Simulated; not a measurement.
# Carriers in MnHO2, part 2 of 4

How do electrons and holes move in MnHO2? Find the band edges, their curvature and the transport coefficients against doping.

DFT PBEsol+U, scalar-relativistic, plane waves, PAW.

So far, gap on the ground-state mesh (eV): step 2 (a first look on a coarse mesh) 0.765.

### Step 3. Relaxing the structure

Gaps and masses hang on the geometry, which is therefore relaxed at this level first.

input.yaml reads:

```yaml
crystal:
  lattice:
    - [2.829673, -1.444065, 0.0]
    - [2.829673, 1.444065, 0.0]
    - [-1.431255, 0.0, 4.531355]
  atoms:
    - { symbol: Mn, position: [0.022093, 0.022093, 0.981226], spin: 3.68 }
    - { symbol: H, position: [0.51566, 0.51566, 0.445279] }
    - { symbol: O, position: [0.444825, 0.444825, 0.217529] }
    - { symbol: O, position: [0.610372, 0.610372, 0.77118] }
kpoints:
  mp_grid: { grid: [10, 10, 6] }
hamiltonian:
  xc: pbesol
  hubbard: { sites: [{ species: Mn, l: d, u_eff: 3.9 }] }
scf:
  occupations: { method: gaussian, width: 0.02 }
output:
  forces: true
  stress: true
  eigenvalues: true
  populations: true
magnetization:
  spin_polarized: true
relax:
  adjacent_minimum: "off"
  f_tol: 0.005
  max_steps: 80
  cell: { stress_tol: 0.05 }
```

On the command line:

```console
$ dft run input.yaml --threads 2 --pin off --max-ram 5120MiB --backend cpu --events-out ev --progress --plain --runs-dir out
```

Numbers of over 12 decimals in the logs are rounded to 6 here.

Output:

```text
[...]
Crystal: 4 atoms, lattice volume = 37.032 Å³
Basis set: ecut = 420 eV, 735 PW (Γ), exchange–correlation on 48×48×64 points (8 copies of the dense FFT grid, shifted against one another)
Bands: 20, of which v1, the nominal top of the filled ones, is band 14 counted from 1 (13 counted from 0)
Symmetry: 2 space group operations
[...]
k-points: 172 of 600 (time reversal used)
[...]
Starting moments: Σ|m| = 3.68 μB on 1 of 4 sites
[...]
SCF iter   1: F=—  HF=-5007.961144 eV  |F-HF|=—  |Δ(HF+E_count)|=         —  Δρ=1.47e-1 (↑1.47e-1 ↓1.12e-1)  dr2=2.65e1  dr2_m=3.04e-1  M=3.748 μB ∫|m|=3.784 μB  β_m=1.00  ethr=3.10e-3  ⟨swp⟩=5.1  Hψ=28353  notcnv=0
[...]
SCF iter   4: F=—  HF=-5004.770966 eV  |F-HF|=—  |Δ(HF+E_count)|=   1.13e-1  Δρ=1.27e-2 (↑1.27e-2 ↓1.02e-2)  dr2=8.20e-2  dr2_m=2.11e-3  M=4.000 μB ∫|m|=4.242 μB  β_m=0.30  ethr=1.37e-3  ⟨swp⟩=2.8  Hψ=13384  notcnv=0  defer=443
[...]
spin-set hold released at iteration 4 (site moments contracting): the magnetisation degrees of freedom join the quasi-Newton model from the next iteration; the mixer history was flushed
SCF iter   5: F=—  HF=-5004.869255 eV  |F-HF|=—  |Δ(HF+E_count)|=   9.83e-2  Δρ=8.64e-3 (↑8.64e-3 ↓6.60e-3)  dr2=2.92e-2  dr2_m=1.50e-3  M=4.000 μB ∫|m|=4.236 μB  β_m=0.55  ethr=2.93e-4  ⟨swp⟩=2.8  Hψ=11108  notcnv=0  defer=443
[...]
SCF iter  13: F=-5005.000634 eV  HF=-5005.000634 eV  |F-HF|=9.15e-9  |Δ(HF+E_count)|=   4.68e-8  Δρ=1.25e-5 (↑1.19e-5 ↓1.25e-5)  dr2=1.84e-8  dr2_m=4.62e-8  M=4.000 μB ∫|m|=4.168 μB  ethr=3.57e-10  ⟨swp⟩=6.0  Hψ=33796  notcnv=0
SCF 1 converged in 13 iterations: F = -5005.000634 eV  dr2 = 1.84e-8
[...]
relax step   1: F+E_penalty+E_count = -5005.00063369 eV  Δ(F+E_penalty+E_count) = +0.000e0 eV  max|allowed force component| = 4.842e-1 eV/Å  Δτ_max = 0.0000 Å  P = +2.429 GPa  Ω = 37.032 Å³  (13 SCF iters, dr2 threshold 1.00e-7 eV, accepted)
Crystal: 4 atoms, lattice volume = 37.359 Å³
Basis set: ecut = 420 eV, 739 PW (Γ), exchange–correlation on 48×48×64 points (8 copies of the dense FFT grid, shifted against one another)
[...]
Starting moments: Σ|m| = 3.68 μB on 1 of 4 sites; this step starts from the density that it was given
[...]
iter 1 solved again at ethr=2.44e-6 eV; its pass at ethr=3.10e-3 eV (dr2=6.84e-4 eV) is discarded
[...]
SCF iter   7: F=-5005.005628 eV  HF=-5005.005628 eV  |F-HF|=5.01e-8  |Δ(HF+E_count)|=   4.16e-7  Δρ=1.51e-5 (↑1.51e-5 ↓1.25e-5)  dr2=3.24e-8  dr2_m=4.34e-8  M=4.000 μB ∫|m|=4.180 μB  ethr=1.43e-9  ⟨swp⟩=3.6  Hψ=30218  notcnv=0
SCF 2 converged in 7 iterations: F = -5005.005628 eV  dr2 = 3.24e-8
relax step   2: F+E_penalty+E_count = -5005.00562767 eV  Δ(F+E_penalty+E_count) = -4.994e-3 eV  max|allowed force component| = 3.334e-1 eV/Å  Δτ_max = 0.0056 Å  P = +0.923 GPa  Ω = 37.359 Å³  energy of the carried Pulay correction = -1.609e-3 eV  (7 SCF iters, dr2 threshold 4.00e-7 eV, accepted)
Crystal: 4 atoms, lattice volume = 37.511 Å³
Basis set: ecut = 420 eV, 743 PW (Γ), exchange–correlation on 48×48×64 points (8 copies of the dense FFT grid, shifted against one another)
[...]
SCF iter   7: F=-5005.010646 eV  HF=-5005.010646 eV  |F-HF|=5.18e-8  |Δ(HF+E_count)|=   1.33e-6  Δρ=1.84e-5 (↑1.84e-5 ↓1.29e-5)  dr2=3.00e-8  dr2_m=6.84e-8  M=4.000 μB ∫|m|=4.192 μB  ethr=1.43e-9  ⟨swp⟩=5.3  Hψ=29740  notcnv=0
SCF 3 converged in 7 iterations: F = -5005.010646 eV  dr2 = 3.00e-8
[...]
relax step   3: F+E_penalty+E_count = -5005.01064597 eV  Δ(F+E_penalty+E_count) = -5.018e-3 eV  max|allowed force component| = 1.754e-1 eV/Å  Δτ_max = 0.0130 Å  P = -0.417 GPa  Ω = 37.511 Å³  energy of the carried Pulay correction = -2.356e-3 eV  (7 SCF iters, dr2 threshold 4.00e-7 eV, accepted)
[... from here on, the SCF cycles and remarks between the steps are left out ...]
relax step   4: F+E_penalty+E_count = -5005.01550090 eV  Δ(F+E_penalty+E_count) = -4.855e-3 eV  max|allowed force component| = 6.835e-2 eV/Å  Δτ_max = 0.0185 Å  P = -0.513 GPa  Ω = 37.315 Å³  energy of the carried Pulay correction = -1.393e-3 eV  (6 SCF iters, dr2 threshold 4.00e-7 eV, accepted)
relax step   5: F+E_penalty+E_count = -5005.01839858 eV  Δ(F+E_penalty+E_count) = -2.898e-3 eV  max|allowed force component| = 2.544e-2 eV/Å  Δτ_max = 0.0157 Å  P = +0.019 GPa  Ω = 37.040 Å³  energy of the carried Pulay correction = -3.961e-5 eV  (6 SCF iters, dr2 threshold 4.00e-7 eV, accepted)
relax step   6: F+E_penalty+E_count = -5005.01871127 eV  Δ(F+E_penalty+E_count) = -3.127e-4 eV  max|allowed force component| = 1.605e-2 eV/Å  Δτ_max = 0.0098 Å  P = +0.031 GPa  Ω = 37.015 Å³  energy of the carried Pulay correction = +8.666e-5 eV  (8 SCF iters, dr2 threshold 4.04e-8 eV, accepted)
relax step   7: F+E_penalty+E_count = -5005.01876911 eV  Δ(F+E_penalty+E_count) = -5.783e-5 eV  max|allowed force component| = 2.673e-2 eV/Å  Δτ_max = 0.0020 Å  P = -0.050 GPa  Ω = 37.012 Å³  energy of the carried Pulay correction = +9.928e-5 eV  (6 SCF iters, dr2 threshold 7.25e-8 eV, accepted)
relax step   8: F+E_penalty+E_count = -5005.01877740 eV  Δ(F+E_penalty+E_count) = -8.296e-6 eV  max|allowed force component| = 4.470e-2 eV/Å  Δτ_max = 0.0019 Å  P = -0.004 GPa  Ω = 37.014 Å³  energy of the carried Pulay correction = +9.287e-5 eV  (4 SCF iters, dr2 threshold 1.48e-7 eV, accepted)
relax step   9: F+E_penalty+E_count = -5005.01884341 eV  Δ(F+E_penalty+E_count) = -6.601e-5 eV  max|allowed force component| = 2.344e-2 eV/Å  Δτ_max = 0.0013 Å  P = +0.103 GPa  Ω = 36.998 Å³  energy of the carried Pulay correction = +1.690e-4 eV  (4 SCF iters, dr2 threshold 1.25e-7 eV, rejected (line search))
relax step  10: F+E_penalty+E_count = -5005.01879936 eV  Δ(F+E_penalty+E_count) = -2.196e-5 eV  max|allowed force component| = 2.767e-3 eV/Å  Δτ_max = 0.0013 Å  P = -0.021 GPa  Ω = 37.017 Å³  energy of the carried Pulay correction = +7.618e-5 eV  (8 SCF iters, accepted)
relax step  11: F+E_penalty+E_count = -5005.01928756 eV  Δ(F+E_penalty+E_count) = -4.882e-4 eV  max|allowed force component| = 3.300e-3 eV/Å  Δτ_max = 0.0000 Å  P = -0.031 GPa  Ω = 37.017 Å³  stress off target by 2.17e-1 GPa  SCF on the basis re-selected at this cell (its energy is not comparable with the rows above)  (6 SCF iters)
relax step  12: F+E_penalty+E_count = -5005.01937548 eV  Δ(F+E_penalty+E_count) = -8.792e-5 eV  max|allowed force component| = 2.889e-3 eV/Å  Δτ_max = 0.0023 Å  P = +0.002 GPa  Ω = 37.006 Å³  energy of the carried Pulay correction = +3.575e-5 eV  (5 SCF iters, dr2 threshold 1.17e-7 eV, accepted)
[...]
SCF iter   7: F=-5005.019367 eV  HF=-5005.019367 eV  |F-HF|=9.09e-12  |Δ(HF+E_count)|=  1.81e-10  Δρ=1.67e-7 (↑1.67e-7 ↓1.41e-7)  dr2=5.86e-12  dr2_m=1.09e-12  M=4.000 μB ∫|m|=4.190 μB  ethr=1.00e-12  ⟨swp⟩=4.0  Hψ=21594  notcnv=0
SCF 13 converged in 7 iterations: F = -5005.019367 eV  dr2 = 5.86e-12
relax step  13: F+E_penalty+E_count = -5005.01936673 eV  Δ(F+E_penalty+E_count) = +8.753e-6 eV  max|allowed force component| = 3.061e-3 eV/Å  Δτ_max = 0.0000 Å  P = +0.000 GPa  Ω = 37.006 Å³  stress off target by 3.33e-2 GPa  SCF on the basis re-selected at this cell (its energy is not comparable with the rows above)  (7 SCF iters)
basis re-selected at this cell: Δ(F+E_penalty+E_count) = +8.753e-6 eV, ΔP = -0.001 GPa vs the last step (what re-selecting the basis moved, of the pressure what is left beyond the Pulay correction that the steps carried, after the strain that the cell walked since its last selection, with what the two solves' SCF thresholds leave and, on support functions, any second-order correction that the steps lacked; it is no m [...]
SCF converged after 7 iterations
Magnetization: 4.0000 μB (16.0000 up, 12.0000 down)
Absolute magnetization: 4.1979 μB (∫|ρ↑−ρ↓|, with the PAW one-centre terms)
[...]
Per-site moments (μB) at R_I (Å): [(3.375588, 0.794283), (0.00612096, 0.451796), (-0.000826192, 0.451796), (-0.012106, 0.560272)]
Free energy (F): -5005.019367 eV
[...]
Internal energy: -5005.019367 eV  (E = F + TS)
E sigma→0 (E₀):  -5005.019367 eV
Fermi energy:    8.308526 eV
[...]
--- Forces (eV/Å), atoms counted from 1 ---
  atom   1  Mn     0.00048053     0.00000000    -0.00306049
  atom   2  H     -0.00125826     0.00000000     0.00070207
  atom   3  O      0.00088711     0.00000000     0.00078131
  atom   4  O     -0.00010937    -0.00000000     0.00157723
  max |Σ_I F_I| component: 1.17e-7 eV/Å
--- Stress (GPa, compression-positive) ---
        0.025455       0.000000       0.020226
        0.000000      -0.005360       0.000000
        0.020224       0.000000      -0.018713
  P = ⅓ Tr σ = 0.0005 GPa (0.005 kbar)
--- Band table (eV; the first three rows and the last of 344) ---
  k-point 0 ↑: bands = [... 10 lower, 3.4349, 3.9309, 5.5810, 5.6421, 6.1378, 7.9321, 9.9260, 11.8653, ... 2 higher]
  k-point 1 ↑: bands = [... 10 lower, 3.4301, 3.6936, 5.6647, 5.7223, 5.9631, 7.8700, 9.8638, 12.2859, ... 2 higher]
  k-point 2 ↑: bands = [... 10 lower, 3.3266, 3.4221, 5.7327, 5.8348, 5.9372, 7.7227, 9.7328, 13.0388, ... 2 higher]
  k-point 171 ↓: bands = [... 10 lower, 5.1306, 5.2460, 10.5698, 11.4736, 11.6147, 12.1274, 12.1639, 16.4367, ... 2 higher]
Occupation matrices written to <dir>
--- Relaxed structure (11 steps of the walk, 10 accepted, 2 SCFs on fresh bases) ---
  F+E_penalty+E_count = -5005.01936673 eV   max|allowed force component| = 3.061e-3 eV/Å   (the final SCF, on the basis selected at the relaxed cell)
  cell:  # Å, volume = 37.0057 Å³
    - [2.851012, -1.453242, 0.019541]
    - [2.851012, 1.453242, 0.019541]
    - [-1.410756, 7.404277641072544e-18, 4.456158]
  atoms:
    - { symbol: Mn, position: [0.022717, 0.022717, 0.980573] }
    - { symbol: H, position: [0.518543, 0.518543, 0.458525] }
    - { symbol: O, position: [0.441512, 0.441512, 0.214336] }
    - { symbol: O, position: [0.610178, 0.610178, 0.761780] }
--- Löwdin populations: 4 sites ---
  site symbol       q [e]    m [muB]
     0     Mn     13.5667     3.9463
     1      H      0.6441     0.0079
     2      O      6.8069     0.0156
     3      O      6.8273     0.0027
  spilling = 0.005540 (of n_electrons = 28.000000)
```

The job ended after 3.9 min (2 threads of Intel Xeon Platinum 8259CL at 2.50GHz (Skylake/Cascade Lake), shared host; peak memory 0.67 GiB; 7.3 min of CPU time).

Step by step:

| step | energy less that of the first step (eV) | largest force component (eV/Å) | pressure (GPa) | volume (Å³) |
| --- | --- | --- | --- | --- |
| 1 | 0.0000 | 0.4842 | 2.43 | 37.03 |
| 2 | -0.0050 | 0.3334 | 0.92 | 37.36 |
| 3 | -0.0100 | 0.1754 | -0.42 | 37.51 |
| 4 | -0.0149 | 0.0683 | -0.51 | 37.31 |
| 5 | -0.0178 | 0.0254 | 0.02 | 37.04 |
| 6 | -0.0181 | 0.0161 | 0.03 | 37.01 |
| 7 | -0.0181 | 0.0267 | -0.05 | 37.01 |
| 8 | -0.0181 | 0.0447 | 0.00 | 37.01 |
| 9 | -0.0182 | 0.0234 | 0.10 | 37.00 |
| 10 | -0.0182 | 0.0028 | -0.02 | 37.02 |
| 11* | -0.0187 | 0.0033 | -0.03 | 37.02 |
| 12 | -0.0187 | 0.0029 | 0.00 | 37.01 |
| 13* | -0.0187 | 0.0031 | 0.00 | 37.01 |

Relaxation steps marked * repeat the geometry before them on a plane-wave basis chosen anew for their cell, so energy and pressure can jump there. Relaxation step 9 was tried and not accepted.

Forces are held to the 2 operations that the run works with; a distortion that breaks them can't arise in this run.

| cell as run | before | after | change |
| --- | --- | --- | --- |
| a (Å) | 3.177 | 3.200 | +0.7 % |
| b (Å) | 3.177 | 3.200 | +0.7 % |
| c (Å) | 4.752 | 4.674 | -1.6 % |
| α (°) | 105.56 | 105.25 | -0.3 % |
| β (°) | 105.56 | 105.25 | -0.3 % |
| γ (°) | 54.07 | 54.02 | -0.1 % |
| volume (Å³/atom) | 9.26 | 9.25 | -0.1 % |

The atoms that moved most (Å, as changes of fractional coordinates times the final cell):

| atom | dx | dy | dz | length |
| --- | --- | --- | --- | --- |
| H2 | -0.002 | 0.000 | 0.059 | 0.059 |
| O4 | 0.012 | 0.000 | -0.042 | 0.044 |
| O3 | -0.014 | 0.000 | -0.014 | 0.020 |
| Mn1 | 0.004 | 0.000 | -0.003 | 0.005 |

The relaxed structure:

```xyz
4
Lattice="2.8510 -1.4532 0.0195 2.8510 1.4532 0.0195 -1.4108 0.0000 4.4562" Properties=species:S:1:pos:R:3 pbc="T T T"
Mn   -1.2538    0.0000    4.3705
H     2.3099    0.0000    2.0635
O     2.2151    0.0000    0.9724
O     2.4046    0.0000    3.4185
```

This step gave:

| Item | Value |
| --- | --- |
| free energy | -5005.0194 eV |
| magnetization | 4.000 μB |
| absolute magnetization | 4.198 μB |
| site moments | 3.376, 0.006121, -8.26e-4, -0.01211 μB |
| pressure | 4.61e-4 GPa |
| energy per atom | -1251.2548 eV |
| volume per atom | 9.251 Å³ |
| gap by spin | 0.7537, 4.193 eV |
| CBM k | 0.3, -0.4, -0.5 |
| gap on the ground-state mesh | 0.7537 eV |
| direct gap on the ground-state mesh | 1.393 eV |

Site moment by atom:

| atom | site moment (μB) |
| --- | --- |
| Mn1 | 3.38 |
| H2 | 0.01 |
| O3 | 0.00 |
| O4 | -0.01 |

The relaxation ends with a largest force component of 0.0031 eV/Å and a pressure of 0.00 GPa.

(Part 2 of 4 ends here.)

[Launcher and loader lines and one remark on files are left out of these logs.]

[Logs are printed without paths, hosts, clocks, repeated set-up lines and the standing remarks that a program may print on its own settings, such as how far it seeks lower states.]

[Hosts, paths, dates, database ids (printed as entryN), source tags and the programs' standing remarks are cut or masked in the printed files.]
